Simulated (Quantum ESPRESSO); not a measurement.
# Simulated XPS, UPS and emission spectra of RbNO3, part 9 of 16

What would valence photoemission of RbNO3 look like, and what sets its shape?

Quantum ESPRESSO 7.5; DFT, PBEsol, plane waves, ultrasoft GBRV pseudopotentials, scalar-relativistic (the session's first sound run).

So far. Step 6 (With spin–orbit coupling: self-consistent run): The run ends at a pressure of -1.89 GPa, with forces up to 0.58 eV/Å. Step 9 (With spin–orbit coupling: bands): On this path the gap is direct, 2.99 eV, with the valence top at T and the conduction bottom at T.

## (10) With LDA: self-consistent run

This step: DFT, LDA, plane waves, ultrasoft GBRV pseudopotentials, scalar-relativistic (Quantum ESPRESSO 7.5).

The run is repeated with LDA on the same cell, to see how much the levels hang on the functional.

scf.in

```
&control
  calculation = 'scf'
  prefix = 'pes'
  outdir = './tmp'
  pseudo_dir = './pp'
  tprnfor = .true.
  tstress = .true.
/
&system
  ibrav = 0
  nat = 5
  ntyp = 3
  ecutwfc = 40.0
  ecutrho = 200.0
  occupations = 'smearing'
  nbnd = 30
  smearing = 'fd'
  degauss = 0.00147
/
&electrons
  conv_thr = 3e-08
  mixing_beta = 0.5
  electron_maxstep = 120
/
ATOMIC_SPECIES
Rb 85.4678 rb_lda_v1.uspp.F.UPF
O 15.9990 o_lda_v1.2.uspp.F.UPF
N 14.0070 n_lda_v1.2.uspp.F.UPF
CELL_PARAMETERS angstrom
 2.819723648 1.627968207 3.460266345
 -2.819723648 1.627968207 3.460266345
 0.000000000 -3.255936414 3.460266345
ATOMIC_POSITIONS crystal
Rb 0.505086000 0.505086000 0.505086000
O 0.095100000 0.095100000 0.705558000
O 0.705558000 0.095100000 0.095100000
O 0.095100000 0.705558000 0.095100000
N 0.966257000 0.966257000 0.966257000
K_POINTS automatic
6 6 6 0 0 0
```

Run with:

```sh
OMP_NUM_THREADS=1 mpirun -n 4 pw.x -nk 4 -in scf.in > scf.out
```

Output:

```text
[banner, memory and clock lines left out]
Program PWSCF v.7.5 starts

          URL

     Message from routine setup:
     using ibrav=0 with symmetry is DISCOURAGED, use correct ibrav instead

     G-vector sticks info

     bravais-lattice index     =            0
     lattice parameter (alat)  =       8.9786  a.u.
     unit-cell volume          =     643.1464 (a.u.)^3
     number of atoms/cell      =            5
     number of atomic types    =            3
     number of electrons       =        32.00
     number of Kohn-Sham states=           30
     kinetic-energy cutoff     =      40.0000  Ry
     charge density cutoff     =     200.0000  Ry
     scf convergence threshold =      3.0E-08
     mixing beta               =       0.5000
     number of iterations used =            8  plain     mixing
     Exchange-correlation= SLA  PZ   NOGX NOGC
                           (   1   1   0   0   0   0   0)

     celldm(1)=   8.978599  celldm(2)=   0.000000  celldm(3)=   0.000000
     celldm(4)=   0.000000  celldm(5)=   0.000000  celldm(6)=   0.000000

     crystal axes: (cart. coord. in units of alat)
               a(1) = (   0.593467   0.342639   0.728282 )
               a(2) = (  -0.593467   0.342639   0.728282 )
               a(3) = (   0.000000  -0.685277   0.728282 )

     reciprocal axes: (cart. coord. in units 2 pi/alat)
               b(1) = (  0.842506  0.486421  0.457698 )
               b(2) = ( -0.842506  0.486421  0.457698 )
               b(3) = (  0.000000 -0.972842  0.457698 )

     PseudoPot. # 1 for Rb read from file:
     ./pp/rb_lda_v1.uspp.F.UPF
     Pseudo is Ultrasoft + core correction, Zval =  9.0
     Generated by new atomic code, or converted to UPF format
     Using radial grid of  881 points,  6 beta functions with:
                l(1) =   0
                l(2) =   0
                l(3) =   1
                l(4) =   1
                l(5) =   2
                l(6) =   2
     Q(r) pseudized with  8 coefficients,  rinner =    1.900   1.900   1.900
                                                       1.900   1.900

     PseudoPot. # 2 for O  read from file:
     ./pp/o_lda_v1.2.uspp.F.UPF
     Pseudo is Ultrasoft + core correction, Zval =  6.0
     Generated by new atomic code, or converted to UPF format
     Using radial grid of  737 points,  5 beta functions with:
                l(1) =   0
                l(2) =   0
                l(3) =   1
                l(4) =   1
                l(5) =   2
     Q(r) pseudized with  8 coefficients,  rinner =    0.900   0.900   0.900
                                                       0.900   0.900

     PseudoPot. # 3 for N  read from file:
     ./pp/n_lda_v1.2.uspp.F.UPF
     Pseudo is Ultrasoft + core correction, Zval =  5.0
     Generated by new atomic code, or converted to UPF format
     Using radial grid of  729 points,  4 beta functions with:
                l(1) =   0
                l(2) =   0
                l(3) =   1
                l(4) =   1
     Q(r) pseudized with  8 coefficients,  rinner =    0.900   0.900   0.900

     atomic species   valence    mass     pseudopotential
     Rb                9.00    85.46780     Rb( 1.00)
     O                 6.00    15.99900     O ( 1.00)
     N                 5.00    14.00700     N ( 1.00)

      6 Sym. Ops. (no inversion) found

   Cartesian axes

     site n.     atom                  positions (alat units)
         1        Rb     tau(   1) = (   0.0000000  -0.0000000   1.1035358  )
         2        O      tau(   2) = (   0.0000000  -0.4183329   0.6523648  )
         3        O      tau(   3) = (   0.3622869   0.2091664   0.6523648  )
         4        O      tau(   4) = (  -0.3622869   0.2091664   0.6523648  )
         5        N      tau(   5) = (   0.0000000  -0.0000000   2.1111240  )

     number of k points=    32  Fermi-Dirac smearing, width (Ry)=  0.0015
                       cart. coord. in units 2pi/alat
        k(    1) = (   0.0000000   0.0000000   0.0000000), wk =   0.0092593
        k(    2) = (   0.0000000  -0.1621404   0.0762830), wk =   0.0555556
        k(    3) = (   0.0000000  -0.3242808   0.1525660), wk =   0.0555556
        k(    4) = (   0.0000000   0.4864212  -0.2288489), wk =   0.0277778
        k(    5) = (  -0.1404177  -0.0810702   0.1525660), wk =   0.0555556
        k(    6) = (  -0.1404177  -0.2432106   0.2288489), wk =   0.1111111
        k(    7) = (  -0.1404177   0.5674914  -0.1525660), wk =   0.1111111
        k(    8) = (  -0.1404177   0.4053510  -0.0762830), wk =   0.1111111
        k(    9) = (  -0.1404177   0.2432106   0.0000000), wk =   0.0555556
        k(   10) = (  -0.2808354  -0.1621404   0.3051319), wk =   0.0555556
        k(   11) = (  -0.2808354   0.6485616  -0.0762830), wk =   0.1111111
        k(   12) = (  -0.2808354   0.4864212  -0.0000000), wk =   0.0555556
        k(   13) = (   0.4212531   0.2432106  -0.4576979), wk =   0.0277778
        k(   14) = (  -0.0000000   0.0000000   0.2288489), wk =   0.0185185
        k(   15) = (  -0.0000000  -0.1621404   0.3051319), wk =   0.0555556
        k(   16) = (  -0.0000000   0.6485616  -0.0762830), wk =   0.0555556
[...]
k(   25) = (   0.5616709  -0.0000000  -0.2288489), wk =   0.0555556
        k(   26) = (   0.4212531   0.2432106  -0.2288489), wk =   0.0555556
        k(   27) = (  -0.0000000   0.0000000   0.4576979), wk =   0.0185185
        k(   28) = (  -0.0000000   0.8107021   0.0762830), wk =   0.0555556
        k(   29) = (  -0.0000000   0.6485616   0.1525660), wk =   0.0555556
        k(   30) = (   0.7020886   0.4053510  -0.3051319), wk =   0.0555556
        k(   31) = (   0.7020886   0.2432106  -0.2288489), wk =   0.0555556
        k(   32) = (   0.0000000   0.0000000  -0.6865468), wk =   0.0092593

     Dense  grid:    30737 G-vectors     FFT dimensions: (  45,  45,  45)

     Smooth grid:    21945 G-vectors     FFT dimensions: (  40,  40,  40)

     Check: negative core charge=   -0.000002

     Initial potential from superposition of free atoms

     starting charge      31.4956, renormalised to      32.0000

     negative rho (up, down):  6.496E-02 0.000E+00
     Starting wfcs are   26 randomized atomic wfcs +    4 random wfcs

     per-process dynamical memory:    40.5 Mb

     Self-consistent Calculation

     iteration #  1     ecut=    40.00 Ry     beta= 0.50
     Davidson diagonalization with overlap
     ethr =  1.00E-02,  avg # of iterations =  5.9

     negative rho (up, down):  6.398E-02 0.000E+00

     total energy              =    -169.96528068 Ry
     estimated scf accuracy    <       0.66797547 Ry

[...]
total energy              =    -170.19987955 Ry
     estimated scf accuracy    <       0.00000072 Ry

     iteration #  7     ecut=    40.00 Ry     beta= 0.50
     Davidson diagonalization with overlap
     ethr =  2.26E-09,  avg # of iterations =  2.7

     negative rho (up, down):  6.426E-02 0.000E+00

     total energy              =    -170.19987970 Ry
     estimated scf accuracy    <       0.00000005 Ry

     iteration #  8     ecut=    40.00 Ry     beta= 0.50
     Davidson diagonalization with overlap
     ethr =  1.63E-10,  avg # of iterations =  2.1

     negative rho (up, down):  6.425E-02 0.000E+00

     End of self-consistent calculation

          k = 0.0000 0.0000 0.0000 (  2725 PWs)   bands (ev):

   -24.0627 -23.1780 -18.5350 -18.5350  -8.2113  -7.3195  -7.3195  -7.2468
    -6.3639  -5.8319  -5.8319  -0.7574  -0.7574  -0.7100  -0.7100   1.1351
     4.6203   5.5830   9.0385   9.0385   9.4930  10.4417  11.5400  11.5400
    13.2794  13.5923  13.5923  15.1220  15.2175  15.2175

          k = 0.0000-0.1621 0.0763 (  2745 PWs)   bands (ev):

   -24.0548 -23.1852 -18.5387 -18.5348  -8.2497  -7.3586  -7.3313  -7.1451
    -6.4022  -5.8107  -5.8059  -0.8615  -0.8223  -0.6629  -0.6485   1.0749
     4.5873   5.9536   8.8808   9.2196   9.6188  10.5089  11.5134  11.6453
    12.7303  13.4319  13.4710  14.6181  15.0747  15.5460

          k = 0.0000-0.3243 0.1526 (  2746 PWs)   bands (ev):

   -24.0386 -23.2000 -18.5460 -18.5344  -8.3162  -7.4013  -7.3542  -6.9754
    -6.4738  -5.7846  -5.7539  -1.0569  -0.8844  -0.5934  -0.5680   0.9568
     4.5612   6.8048   8.5265   9.6243   9.8509  10.7412  11.2879  11.4452
    12.2091  13.2571  13.4005  14.5401  14.5629  15.3115

          k = 0.0000 0.4864-0.2288 (  2750 PWs)   bands (ev):

   -24.0303 -23.2077 -18.5497 -18.5343  -8.3458  -7.4176  -7.3653  -6.8925
    -6.5082  -5.7793  -5.7278  -1.1494  -0.9077  -0.5737  -0.5202   0.8986
     4.5564   7.4694   8.1945   9.8268   9.8571  10.8300  11.1382  11.4103
    12.3091  12.9033  13.1802  14.2697  14.6589  15.3036

          k =-0.1404-0.0811 0.1526 (  2731 PWs)   bands (ev):

   -24.0525 -23.1856 -18.5391 -18.5371  -8.2588  -7.3644  -7.3493  -7.1602
    -6.4061  -5.7941  -5.7919  -0.9014  -0.7806  -0.6478  -0.6311   1.0842
     4.5193   6.1698   8.7147   9.4008   9.5500  10.6871  11.4536  11.4797
    12.7724  13.5192  13.6724  14.6484  14.8360  15.8116

          k =-0.1404-0.2432 0.2288 (  2732 PWs)   bands (ev):

   -24.0401 -23.1954 -18.5468 -18.5377  -8.2749  -7.3999  -7.3775  -7.0979
[...]
12.2916  13.3369  13.7099  14.3886  14.6130  15.5182

          k =-0.1404 0.5675-0.1526 (  2747 PWs)   bands (ev):

[...]
12.2225  12.9356  13.3961  14.1703  14.7316  15.5302

          k =-0.1404 0.4054-0.0763 (  2744 PWs)   bands (ev):

[...]
12.0962  12.8536  13.6249  14.2317  15.2034  15.5038

          k =-0.1404 0.2432 0.0000 (  2745 PWs)   bands (ev):

[...]
12.2061  13.0295  13.5981  14.5687  14.9613  15.4799

          k =-0.2808-0.1621 0.3051 (  2726 PWs)   bands (ev):

[...]
12.2791  12.8840  13.6869  14.4612  14.6554  15.3327

          k =-0.2808 0.6486-0.0763 (  2743 PWs)   bands (ev):

[...]
12.0939  12.5646  13.4308  14.4605  14.7413  15.3713

          k =-0.2808 0.4864-0.0000 (  2739 PWs)   bands (ev):

[...]
12.2113  12.3237  13.7927  14.2195  14.9792  15.8772

          k = 0.4213 0.2432-0.4577 (  2742 PWs)   bands (ev):

[...]
11.7580  12.0535  13.4820  14.4116  14.8602  15.2857

          k =-0.0000 0.0000 0.2288 (  2758 PWs)   bands (ev):

[...]
13.6340  13.6340  13.6729  15.1298  15.1298  15.4473

          k =-0.0000-0.1621 0.3051 (  2740 PWs)   bands (ev):

[...]
12.7328  13.5342  13.8526  14.4055  14.7616  15.5605

          k =-0.0000 0.6486-0.0763 (  2750 PWs)   bands (ev):

[...]
12.4661  13.0080  13.4182  14.2331  14.5126  15.5234

          k =-0.0000 0.4864-0.0000 (  2753 PWs)   bands (ev):

[...]
k =-0.0000 0.3243 0.0763 (  2745 PWs)   bands (ev):

[...]
k =-0.1404-0.0811 0.3814 (  2751 PWs)   bands (ev):

[...]
k =-0.1404 0.7296 0.0000 (  2752 PWs)   bands (ev):

[...]
k =-0.1404 0.5675 0.0763 (  2755 PWs)   bands (ev):

[...]
k =-0.1404 0.4054 0.1526 (  2744 PWs)   bands (ev):

[...]
k = 0.5617 0.3243-0.3814 (  2744 PWs)   bands (ev):

[...]
k = 0.5617 0.1621-0.3051 (  2755 PWs)   bands (ev):

[...]
k = 0.5617-0.0000-0.2288 (  2740 PWs)   bands (ev):

[...]
k = 0.4213 0.2432-0.2288 (  2763 PWs)   bands (ev):

[...]
k =-0.0000 0.0000 0.4577 (  2755 PWs)   bands (ev):

[...]
k =-0.0000 0.8107 0.0763 (  2758 PWs)   bands (ev):

[...]
12.3119  13.0443  13.1608  13.9449  14.5777  14.8946

          k =-0.0000 0.6486 0.1526 (  2768 PWs)   bands (ev):

[...]
12.5825  12.9512  13.0161  14.1905  14.3744  14.9583

          k = 0.7021 0.4054-0.3051 (  2768 PWs)   bands (ev):

[...]
-6.4956  -5.6648  -5.6440  -0.8941  -0.8448  -0.4910  -0.4337   1.1389
     4.2228   7.9254   8.8992   9.6120  10.1621  10.5729  11.2147  11.9117
    12.2309  12.2716  13.1040  13.6517  14.8040  14.8079

          k = 0.7021 0.2432-0.2288 (  2766 PWs)   bands (ev):

   -24.0259 -23.1979 -18.5549 -18.5463  -8.3069  -7.5546  -7.4854  -7.0786
    -6.4455  -5.7188  -5.6562  -0.9522  -0.8451  -0.5375  -0.4497   1.0618
     4.3663   8.0004   8.8547   9.4842  10.1136  10.5130  11.2707  11.8354
    12.0714  12.8209  13.0009  13.9511  14.5558  14.6671

          k = 0.0000 0.0000-0.6865 (  2744 PWs)   bands (ev):

   -24.0273 -23.1948 -18.5453 -18.5453  -8.5626  -7.5344  -7.5344  -6.9134
    -6.5149  -5.6250  -5.6250  -0.8582  -0.8582  -0.4283  -0.4283   1.1889
     4.1176   7.8942   9.0842  10.0059  10.0059  10.3063  11.8272  11.8272
    11.9724  12.2494  12.2494  13.6667  15.1815  15.1817

     the Fermi energy is     3.4949 ev

!    total energy              =    -170.19987971 Ry
     estimated scf accuracy    <          2.0E-09 Ry
     smearing contrib. (-TS)   =      -0.00000000 Ry
     internal energy E=F+TS    =    -170.19987971 Ry

     The total energy is F=E-TS. E is the sum of the following terms:
     one-electron contribution =    -104.67230784 Ry
     hartree contribution      =      64.45957360 Ry
     xc contribution           =     -39.65315819 Ry
     ewald contribution        =     -90.33398728 Ry

     convergence has been achieved in   8 iterations

     negative rho (up, down):  6.425E-02 0.000E+00

     Forces acting on atoms (cartesian axes, Ry/au):

     atom    1 type  1   force =    -0.00000000    0.00000000    0.00217392
     atom    2 type  2   force =     0.00000000   -0.03503685   -0.00005787
     atom    3 type  2   force =     0.03034280    0.01751843   -0.00005787
     atom    4 type  2   force =    -0.03034280    0.01751843   -0.00005787
     atom    5 type  3   force =    -0.00000000    0.00000000   -0.00200032

     Total force =     0.060758     Total SCF correction =     0.000177

     Computing stress (Cartesian axis) and pressure

     negative rho (up, down):  6.425E-02 0.000E+00
          total   stress  (Ry/bohr**3)                   (kbar)     P=      -43.10
  -0.00036347   0.00000000   0.00000000          -53.47        0.00        0.00
   0.00000000  -0.00036347   0.00000000            0.00      -53.47        0.00
  -0.00000000   0.00000000  -0.00015210           -0.00        0.00      -22.37

     XML data file, charge density, pseudopotentials, collected wavefunctions

                                        0.00s GPU  (     276 calls)
```

It took 11 s on 4 MPI ranks of Arm Neoverse V1, shared host.

This step gave:

```
free energy       : -2315.6873 eV
Fermi energy      : 3.495 eV
pressure          : -4.310 GPa
gap on the k-mesh : 2.929 eV
```

At this level the gap is 2.93 eV on the k-mesh of the self-consistent run, which can miss the band edges.

(Part 9 of 16 ends here.)

[Logs are printed without paths, hosts, clocks, repeated set-up lines and the standing remarks that a program may print on its own settings, such as how far it seeks lower states.]

[Hosts, paths, dates, database ids (printed as entryN), source tags and the programs' standing remarks are cut or masked in the printed files.]

[Maps of the electrostatic potential energy from the unnamed code leave out the sawtooth potential of an applied field or a dipole correction, so their vacuum need not be flat; work functions include it.]

[Peak lists hold at most the 14 tallest peaks of each spectrum; further lines can be left out.]
